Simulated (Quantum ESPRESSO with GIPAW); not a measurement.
## LiAlH4: from the crystal structure to its NMR spectrum

Aim: the magnetic shielding of every site in LiAlH4.

Method: DFT, PBEsol, plane-wave PAW (pslibrary 1.0.0 recipes), scalar-relativistic, GIPAW; a patched development version of the program, in Quantum ESPRESSO with GIPAW 8.0dev (patched build).

### 1. The starting structure

It takes space group I4_1/a (No. 88, tetragonal). Conventional cell: a = 4.576 Å, b = 4.576 Å, c = 10.218 Å, α = 90.00°, β = 90.00°, γ = 90.00°. Nearest to Al lie 4 H at 1.66 Å. Nearest to Li lie 4 H at 2.06 Å. Nearest to H lie 1 Al at 1.66 Å and 1 Li at 2.06 Å. Farther neighbours are not listed.

This structure had its atoms relaxed beforehand (DFT, PBEsol, plane-wave PAW (pslibrary 1.0.0 recipes), Quantum ESPRESSO with GIPAW), starting from the database entry, since shieldings follow bond lengths closely.

### 2. Self-consistent run

First the ground state. The response equations take the occupied wavefunctions as exact, so conv_thr is set much tighter than for an energy. No empty states are asked for: the response is solved without them. The mesh has a spacing of 0.33 Å⁻¹ at most. The PAW files were made with ld1.x from the pslibrary 1.0.0 recipes, with GIPAW reconstruction switched on.

Input file scf.in:

```
&control
  calculation = 'scf'
  prefix = 'x'
  outdir = './tmp/'
  pseudo_dir = './'
/
&system
  ibrav = 0
  nat = 12
  ntyp = 3
  ecutwfc = 55
  ecutrho = 330
  nbnd = 10
/
&electrons
  conv_thr = 1.0d-10
  mixing_beta = 0.7
  electron_maxstep = 100
/
ATOMIC_SPECIES
  Al 26.982 Al.pbesol-n-kjpaw_psl.1.0.0-gipaw.UPF
  Li 6.940 Li.pbesol-sl-kjpaw_psl.1.0.0-gipaw.UPF
  H 1.008 H.pbesol-kjpaw_psl.1.0.0-gipaw.UPF
CELL_PARAMETERS angstrom
  -2.28787800 2.28787800 5.10906000
  2.28787800 -2.28787800 5.10906000
  2.28787800 2.28787800 -5.10906000
ATOMIC_POSITIONS crystal
  Al -0.00000000 -0.00000000 -0.00000000
  Al 0.75000000 0.25000000 0.50000000
  Li 0.50000000 0.50000000 0.00000000
  Li 0.25000000 0.75000000 0.50000000
  H 0.49049788 0.91038493 0.07044870
  H 0.83993623 0.42004918 0.92955130
  H 0.66038493 0.08993623 0.91988705
  H 0.17004918 0.74049788 0.08011295
  H 0.25950212 0.33961507 0.42955130
  H 0.91006377 0.82995082 0.57044870
  H 0.08961507 0.16006377 0.58011295
  H 0.57995082 0.50950212 0.41988705
K_POINTS automatic
  6 6 6 0 0 0
```

The run is started by

```sh
> mpirun -np 4 pw.x -nk 4 -in scf.in > scf.out
```

What it wrote:

```text
using ibrav=0 with symmetry is DISCOURAGED, use correct ibrav instead

     bravais-lattice index     =            0
     lattice parameter (alat)  =      11.4280  a.u.
     unit-cell volume          =     721.8772 (a.u.)^3
     number of atoms/cell      =           12
     number of atomic types    =            3
     number of electrons       =        20.00
     number of Kohn-Sham states=           10
     kinetic-energy cutoff     =      55.0000  Ry
     charge density cutoff     =     330.0000  Ry
     scf convergence threshold =      1.0E-10
     mixing beta               =       0.7000
     number of iterations used =            8  plain     mixing
     Exchange-correlation= SLA-PW-PSX-PSC
                           (   1   4  10   8   0   0   0)
[...]
Al                3.00    26.98200     Al( 1.00)
     Li                3.00     6.94000     Li( 1.00)
     H                 1.00     1.00800     H ( 1.00)

      8 Sym. Ops., with inversion, found ( 4 have fractional translation)
[...]
number of k points=    36
[...]
Dense  grid:    72931 G-vectors     FFT dimensions: (  72,  72,  72)

     Smooth grid:    39717 G-vectors     FFT dimensions: (  60,  60,  54)

     Initial potential from superposition of free atoms

     starting charge      19.9859, renormalised to      20.0000
     Starting wfcs are   26 randomized atomic wfcs

     Self-consistent Calculation

     iteration #  1     ecut=    55.00 Ry     beta= 0.70
     Davidson diagonalization with overlap
     ethr =  1.00E-02,  avg # of iterations =  2.0

     total energy              =    -116.13627309 Ry
     estimated scf accuracy    <       0.43075731 Ry

     iteration #  2     ecut=    55.00 Ry     beta= 0.70
     Davidson diagonalization with overlap
     ethr =  2.15E-03,  avg # of iterations =  2.1

     total energy              =    -116.17671781 Ry
     estimated scf accuracy    <       0.01096610 Ry

     iteration #  3     ecut=    55.00 Ry     beta= 0.70
     Davidson diagonalization with overlap
     ethr =  5.48E-05,  avg # of iterations =  7.2

     total energy              =    -116.19267445 Ry
     estimated scf accuracy    <       0.00120260 Ry

[...]
total energy              =    -116.19298134 Ry
[...]
iteration # 10     ecut=    55.00 Ry     beta= 0.70
     Davidson diagonalization with overlap
     ethr =  4.49E-11,  avg # of iterations =  2.0

     total energy              =    -116.19298134 Ry
     estimated scf accuracy    <          2.6E-10 Ry

     iteration # 11     ecut=    55.00 Ry     beta= 0.70
     Davidson diagonalization with overlap
     ethr =  1.30E-12,  avg # of iterations =  5.1

     End of self-consistent calculation
     [one-electron energies left out]

!    total energy              =    -116.19298134 Ry
     total all-electron energy =     -1008.548961 Ry
     estimated scf accuracy    <          4.1E-11 Ry

     The total energy is the sum of the following terms:
     one-electron contribution =     -13.46830150 Ry
     hartree contribution      =       9.35131238 Ry
     xc contribution           =     -17.63658794 Ry
     ewald contribution        =     -27.23683828 Ry
     one-center paw contrib.   =     -67.20256601 Ry

     convergence has been achieved in  11 iterations
[...]
JOB DONE.
```

The job ended after 33 s (4 MPI ranks of Arm Neoverse V1, shared host; peak memory 0.69 GiB; 2.2 min of CPU time).

It converged in 11 cycles to an estimated accuracy of 4e-11 Ry, on 36 irreducible k-points.

### 3. Magnetic response

A uniform field breaks periodicity, so gipaw.x applies it as a wave of small q and takes the limit. It solves for the first-order states, builds the induced current and gets the field at each nucleus by Biot–Savart; the PAW spheres add what the smooth waves miss near the nuclei. pawproj makes the reconstruction use the PAW data sets' own projectors.

Input file nmr.in:

```
&inputgipaw
  job = 'nmr'
  prefix = 'x'
  tmp_dir = './tmp/'
  restart_mode = 'from_scratch'
  verbosity = 'low'
  q_gipaw = 0.01
  spline_ps = .true.
  conv_threshold = 1.0d-11
  use_nmr_macroscopic_shape = .false.
  pawproj(1) = .true.
  pawproj(2) = .true.
  pawproj(3) = .true.
/
```

The run is started by

```sh
> mpirun -np 4 gipaw.x -in nmr.in > nmr.out
```

What it wrote:

```text
[banner, memory and clock lines left out]
[a note of our patched build left out]

     Parallelizing q-star over 1 images

     IMPORTANT: XC functional enforced from input :
     Exchange-correlation= PBESOL
                           (   1   4  10   8   0   0   0)
     Any further DFT definition will be discarded
     Please, verify this is what you really want

[...]
projs nearly linearly dependent: l=0  n1,n2= 1, 2  s=  0.99970544
[...]
alpha_pv=     87.8957 eV

     spline_ps is .false., expect some extrapolation errors

     q-space interpolation up to    66.00 Rydberg

     GIPAW job: nmr
     NMR macroscopic correction: no
[...]
Computing the magnetic susceptibility     isolve=0    ethr=  0.1000E-10
     Starting from scratch
     k-point #    1 of    36      pool #  1    cpu time:       1.1
[...]
End of magnetic susceptibility calculation

     f-sum rule (1st term):
           -17.6695          0.0001         -0.0000
            -0.0001        -17.6695          0.0000
            -0.0000          0.0000        -17.6667

     f-sum rule (2nd term):
             0.0194         -0.0001          0.0000
             0.0001          0.0194         -0.0000
             0.0000         -0.0000          0.0158

     f-sum rule (should be   -17.6497):
           -17.6501          0.0000         -0.0000
            -0.0000        -17.6501          0.0000
            -0.0000          0.0000        -17.6509

[... susceptibilities left out ...]
     Contributions to the NMR chemical shifts: -------------------------------

     Macroscopic shape contribution in ppm:                    0.00
             0.0000          0.0000          0.0000
             0.0000          0.0000          0.0000
             0.0000          0.0000          0.0000

     Core contribution in ppm:

     Atom  1  Al  pos: (  0.000000  0.000000  0.000000)  core sigma:         765.91
     Atom  2  Al  pos: (  0.000000  0.378323  0.422417)  core sigma:         765.91
     Atom  3  Li  pos: (  0.000000  0.000000  0.844833)  core sigma:           0.00
     Atom  4  Li  pos: (  0.378323  0.000000  0.422417)  core sigma:           0.00
     Atom  5  H   pos: (  0.185505 -0.132201  1.123995)  core sigma:           0.00
     Atom  6  H   pos: (  0.192818  0.510524  0.279162)  core sigma:           0.00
     Atom  7  H   pos: (  0.132201  0.563828 -0.143255)  core sigma:           0.00
     Atom  8  H   pos: (  0.246123 -0.185505  0.701578)  core sigma:           0.00
     Atom  9  H   pos: (  0.192818  0.132201  0.143255)  core sigma:           0.00
     Atom 10  H   pos: (  0.185505  0.246123  0.988088)  core sigma:           0.00
     Atom 11  H   pos: (  0.246123  0.192818 -0.279162)  core sigma:           0.00
     Atom 12  H   pos: (  0.132201  0.185505  0.565672)  core sigma:           0.00

     Bare contribution in ppm:

     Atom  1  Al  pos: (  0.000000  0.000000  0.000000)  bare sigma:         -10.86
[...]
Atom  2  Al  pos: (  0.000000  0.378323  0.422417)  bare sigma:         -10.86
[...]
Atom  3  Li  pos: (  0.000000  0.000000  0.844833)  bare sigma:          18.11
[...]
Atom  4  Li  pos: (  0.378323  0.000000  0.422417)  bare sigma:          18.11
[...]
Atom  5  H   pos: (  0.185505 -0.132201  1.123995)  bare sigma:          20.72
[...]
Atom  6  H   pos: (  0.192818  0.510524  0.279162)  bare sigma:          20.72
[...]
Atom  7  H   pos: (  0.132201  0.563828 -0.143255)  bare sigma:          20.72
[...]
Atom  8  H   pos: (  0.246123 -0.185505  0.701578)  bare sigma:          20.72
[...]
Atom  9  H   pos: (  0.192818  0.132201  0.143255)  bare sigma:          20.72
[...]
Atom 10  H   pos: (  0.185505  0.246123  0.988088)  bare sigma:          20.72
[...]
Atom 11  H   pos: (  0.246123  0.192818 -0.279162)  bare sigma:          20.72
[...]
Atom 12  H   pos: (  0.132201  0.185505  0.565672)  bare sigma:          20.72
[...]
Diamagnetic contribution in ppm:

     Atom  1  Al  pos: (  0.000000  0.000000  0.000000)  dia sigma:           2.30
[...]
Atom  2  Al  pos: (  0.000000  0.378323  0.422417)  dia sigma:           2.30
[...]
Atom  3  Li  pos: (  0.000000  0.000000  0.844833)  dia sigma:          70.71
[...]
Atom  4  Li  pos: (  0.378323  0.000000  0.422417)  dia sigma:          70.71
[...]
Atom  5  H   pos: (  0.185505 -0.132201  1.123995)  dia sigma:           0.98
[...]
Atom  6  H   pos: (  0.192818  0.510524  0.279162)  dia sigma:           0.98
[...]
Atom  7  H   pos: (  0.132201  0.563828 -0.143255)  dia sigma:           0.98
[...]
Atom  8  H   pos: (  0.246123 -0.185505  0.701578)  dia sigma:           0.98
[...]
Atom  9  H   pos: (  0.192818  0.132201  0.143255)  dia sigma:           0.98
[...]
Atom 10  H   pos: (  0.185505  0.246123  0.988088)  dia sigma:           0.98
[...]
Atom 11  H   pos: (  0.246123  0.192818 -0.279162)  dia sigma:           0.98
[...]
Atom 12  H   pos: (  0.132201  0.185505  0.565672)  dia sigma:           0.98
[...]
Paramagnetic contribution in ppm:

     Atom  1  Al  pos: (  0.000000  0.000000  0.000000)  para sigma:        -267.01
[...]
Atom  2  Al  pos: (  0.000000  0.378323  0.422417)  para sigma:        -267.01
[...]
Atom  3  Li  pos: (  0.000000  0.000000  0.844833)  para sigma:          -1.18
[...]
Atom  4  Li  pos: (  0.378323  0.000000  0.422417)  para sigma:          -1.18
[...]
Atom  5  H   pos: (  0.185505 -0.132201  1.123995)  para sigma:           0.00
[...]
Atom  6  H   pos: (  0.192818  0.510524  0.279162)  para sigma:           0.00
[...]
Atom  7  H   pos: (  0.132201  0.563828 -0.143255)  para sigma:           0.00
[...]
Atom  8  H   pos: (  0.246123 -0.185505  0.701578)  para sigma:           0.00
[...]
Atom  9  H   pos: (  0.192818  0.132201  0.143255)  para sigma:           0.00
[...]
Atom 10  H   pos: (  0.185505  0.246123  0.988088)  para sigma:           0.00
[...]
Atom 11  H   pos: (  0.246123  0.192818 -0.279162)  para sigma:           0.00
[...]
Atom 12  H   pos: (  0.132201  0.185505  0.565672)  para sigma:           0.00
[...]
Paramagnetic US occ-occ contribution in ppm:

     Atom  1  Al  pos: (  0.000000  0.000000  0.000000)  para_oo sigma:          -0.03
[...]
Atom  2  Al  pos: (  0.000000  0.378323  0.422417)  para_oo sigma:          -0.03
[...]
Atom  3  Li  pos: (  0.000000  0.000000  0.844833)  para_oo sigma:           0.00
[...]
Atom  4  Li  pos: (  0.378323  0.000000  0.422417)  para_oo sigma:           0.00
[...]
Atom  5  H   pos: (  0.185505 -0.132201  1.123995)  para_oo sigma:           0.00
[...]
Atom  6  H   pos: (  0.192818  0.510524  0.279162)  para_oo sigma:           0.00
[...]
Atom  7  H   pos: (  0.132201  0.563828 -0.143255)  para_oo sigma:           0.00
[...]
Atom  8  H   pos: (  0.246123 -0.185505  0.701578)  para_oo sigma:           0.00
[...]
Atom  9  H   pos: (  0.192818  0.132201  0.143255)  para_oo sigma:           0.00
[...]
Atom 10  H   pos: (  0.185505  0.246123  0.988088)  para_oo sigma:           0.00
[...]
Atom 11  H   pos: (  0.246123  0.192818 -0.279162)  para_oo sigma:           0.00
[...]
Atom 12  H   pos: (  0.132201  0.185505  0.565672)  para_oo sigma:           0.00
[...]
Paramagnetic US L_R Q_R contribution in ppm:

     Atom  1  Al  pos: (  0.000000  0.000000  0.000000)  para_lq sigma:           6.94
[...]
Atom  2  Al  pos: (  0.000000  0.378323  0.422417)  para_lq sigma:           6.94
[...]
Atom  3  Li  pos: (  0.000000  0.000000  0.844833)  para_lq sigma:          -0.09
[...]
Atom  4  Li  pos: (  0.378323  0.000000  0.422417)  para_lq sigma:          -0.09
[...]
Atom  5  H   pos: (  0.185505 -0.132201  1.123995)  para_lq sigma:           0.00
[...]
Atom  6  H   pos: (  0.192818  0.510524  0.279162)  para_lq sigma:           0.00
[...]
Atom  7  H   pos: (  0.132201  0.563828 -0.143255)  para_lq sigma:           0.00
[...]
Atom  8  H   pos: (  0.246123 -0.185505  0.701578)  para_lq sigma:           0.00
[...]
Atom  9  H   pos: (  0.192818  0.132201  0.143255)  para_lq sigma:           0.00
[...]
Atom 10  H   pos: (  0.185505  0.246123  0.988088)  para_lq sigma:           0.00
[...]
Atom 11  H   pos: (  0.246123  0.192818 -0.279162)  para_lq sigma:           0.00
[...]
Atom 12  H   pos: (  0.132201  0.185505  0.565672)  para_lq sigma:           0.00
[...]
Total NMR chemical shifts in ppm: ---------------------------------------
     (adopting the Simpson convention for anisotropy and asymmetry)-----------

     Atom  1  Al  pos: (  0.000000  0.000000  0.000000)  Total sigma:         497.25
           490.7366         -4.1632          0.0000
             4.1632        490.7366         -0.0000
             0.0000          0.0000        510.2750

     Al      1    anisotropy:     19.54    eta:    0.0000
[...]
Atom  2  Al  pos: (  0.000000  0.378323  0.422417)  Total sigma:         497.25
[... its tensor is left out ...]
     Atom  3  Li  pos: (  0.000000  0.000000  0.844833)  Total sigma:          87.55
            87.2641         -0.1312          0.0000
             0.1312         87.2641          0.0000
             0.0000          0.0000         88.1091

     Li      3    anisotropy:      0.85    eta:    0.0000
[...]
Atom  4  Li  pos: (  0.378323  0.000000  0.422417)  Total sigma:          87.55
[... its tensor is left out ...]
     Atom  5  H   pos: (  0.185505 -0.132201  1.123995)  Total sigma:          21.70
            21.3727         -0.3367         -0.0151
            -0.3361         22.0863          0.5745
            -0.0311          0.4211         21.6430

     H       5    anisotropy:      1.18    eta:    0.4027
[...]
Atom  6  H   pos: (  0.192818  0.510524  0.279162)  Total sigma:          21.70
[... its tensor is left out ...]
     Atom  7  H   pos: (  0.132201  0.563828 -0.143255)  Total sigma:          21.70
[... its tensor is left out ...]
     Atom  8  H   pos: (  0.246123 -0.185505  0.701578)  Total sigma:          21.70
[... its tensor is left out ...]
     Atom  9  H   pos: (  0.192818  0.132201  0.143255)  Total sigma:          21.70
[... its tensor is left out ...]
     Atom 10  H   pos: (  0.185505  0.246123  0.988088)  Total sigma:          21.70
[... its tensor is left out ...]
     Atom 11  H   pos: (  0.246123  0.192818 -0.279162)  Total sigma:          21.70
[... its tensor is left out ...]
     Atom 12  H   pos: (  0.132201  0.185505  0.565672)  Total sigma:          21.70
[... its tensor is left out ...]
```

Elapsed: 7 min, on 4 MPI ranks; peak memory 0.49 GiB; 28 min of CPU time.

The f-sum rule is met to 0.0012 of 17.6 (0.007 %). Converged shieldings require that this miss be small, but a small miss does not prove them.

From the symmetric part of each tensor, with principal values σ11 ≤ σ22 ≤ σ33: σ_iso is their mean, the span is σ33 − σ11 and the skew 3(σ_iso − σ22)/span. (gipaw.x prints an anisotropy in another convention.)

| site | atom no. | atoms in cell | σ_iso (ppm) | span (ppm) | skew |
| --- | --- | --- | --- | --- | --- |
| Al | 1 | 2 | 497.2 | 19.5 | 1.00 |
| Li | 3 | 2 | 87.55 | 0.84 | 1.00 |
| H | 5 | 8 | 21.70 | 1.34 | 0.53 |

The macroscopic shape term is switched off. For a spherical sample the valence susceptibility of this run would add about 4 ppm to every site, a rough estimate, since the susceptibility converges slowly and lacks part of the PAW terms. Differences within the crystal don't depend on it, but shieldings of different compounds can't be compared to better than a few ppm without it.

An axis of order three or more runs through Al and Li, so two principal values coincide and the skew is ±1. In this run the largest span is that of Al (site symmetry -4), with principal values 490.7, 490.7 and 510.3 ppm.

How the isotropic values are made up (ppm). The core part is that of the free atom's core; bare is the current of the smooth valence states; the last two are what the PAW spheres add to the diamagnetic and the paramagnetic current:

| site | core | bare | reconstruction, dia | reconstruction, para |
| --- | --- | --- | --- | --- |
| Al | 765.9 | -10.9 | 2.3 | -260.1 |
| Li | 0.0 | 18.1 | 70.7 | -1.3 |
| H | 0.0 | 20.7 | 1.0 | 0.0 |

27Al and 7Li also have a quadrupolar coupling here. It is not given: on PAW files the efg job of this gipaw.x leaves out the augmentation charge of neighbouring atoms and can miss by tens of per cent.

### 4. NMR parameters by site

Spectra are read against a reference compound, and shifts rise as shieldings fall. A slope other than one corrects for the functional's tendency to overstate or understate differences of shielding. For ¹H and ⁷Li, with little paramagnetic shielding, slope and scatter come mostly from geometry, vibration and the shape term.

Reference lines, from the same functional and files: 27Al bound to N, or without O or F neighbours: δ = (541.4 − σ) / 0.839, zero at aqueous Al3+, fitted to 4 measured values, from AlCl3, AlN, AlP and KAlH4, with a scatter of 2.1 ppm r.m.s., with σ taken with the shape term of a sphere (3.6 ppm here); 7Li: δ = (87.45 − σ), zero at aqueous Li+, fitted to 8 measured values, from Li2CO3, Li2O, Li2S, Li2Si2O5, LiBr, LiCl, LiF and LiPF6, with a scatter of 0.96 ppm r.m.s., with σ taken with the shape term of a sphere (3.6 ppm here); 1H: δ = (29.71 − σ) / 1.204, zero at TMS, fitted to 11 measured values, from Ca(BH4)2, Ca(OH)2, CsH2PO4, LiBH4, LiH, MgH2, NaH, NaOH and NH4H2PO4, with a scatter of 0.61 ppm r.m.s., with σ taken with the shape term of a sphere (3.6 ppm here). Kinds of site that fitted badly were split off after the misses were seen, so the scatter is that of the points kept.

Covalently bonded atoms count as neighbours within 1.18 times the sum of their radii. Otherwise a cation's neighbours lie within 1.2 times its shortest bond (1.3 for large cations, each anion's radius taken off where they differ), and an anion's are the cations that count it.

| site | atom no. | atoms in cell | surroundings | bonds (Å) | δ_iso (ppm) |
| --- | --- | --- | --- | --- | --- |
| Al | 1 | 2 | AlH4 | 1.658 | 48.4 |
| Li | 3 | 2 | LiH8 | 2.06 to 2.18 | -3.66 |
| H | 5 | 8 | bound to Al | 1.658 | 3.69 |

Simulated spectrum, 1H MAS at 100 kHz, 9.4 T (400.2 MHz), lines broadened by 0.5 ppm; rigid lattice, with dipolar and J couplings left out: a single narrow line at 3.69 ppm.

### 5. Results

| Quantity | Value |
| --- | --- |
| 27Al shift | 48.4 ppm |
| 7Li shift | -3.66 ppm |
| 1H shift | 3.69 ppm |

In words: 27Al has one site (AlH4), with isotropic shift 48.4 ppm. 7Li has one site (LiH8), with isotropic shift -3.66 ppm. No sound run at another cutoff or mesh is at hand, so convergence rests on the f-sum rule and on experience with these files. Hydrogen's values are less sure: spans of ¹H carry errors of some ppm on PAW files, the bulk susceptibility matters on its narrow scale, and it is treated as a fixed classical nucleus at 0 K. This build of gipaw.x prints that it is not audited and that its numbers are no references by themselves. It also reports spline_ps as false although the input sets it; why was not traced. pw.x warned of eigenvalues not converged in some cycles of 1 ground-state run, which then met the threshold.

[Banner, clock, file and message-heading lines were taken out of the pw.x and gipaw.x logs.]

[Logs are printed without paths, hosts, clocks, repeated set-up lines and the standing remarks that a program may print on its own settings, such as how far it seeks lower states.]

[Hosts, paths, dates, database ids (printed as entryN), source tags and the programs' standing remarks are cut or masked in the printed files.]

[Where no reference line passes its bar on scatter, no shift is given, so a measured shift of this compound may stand uncompared.]
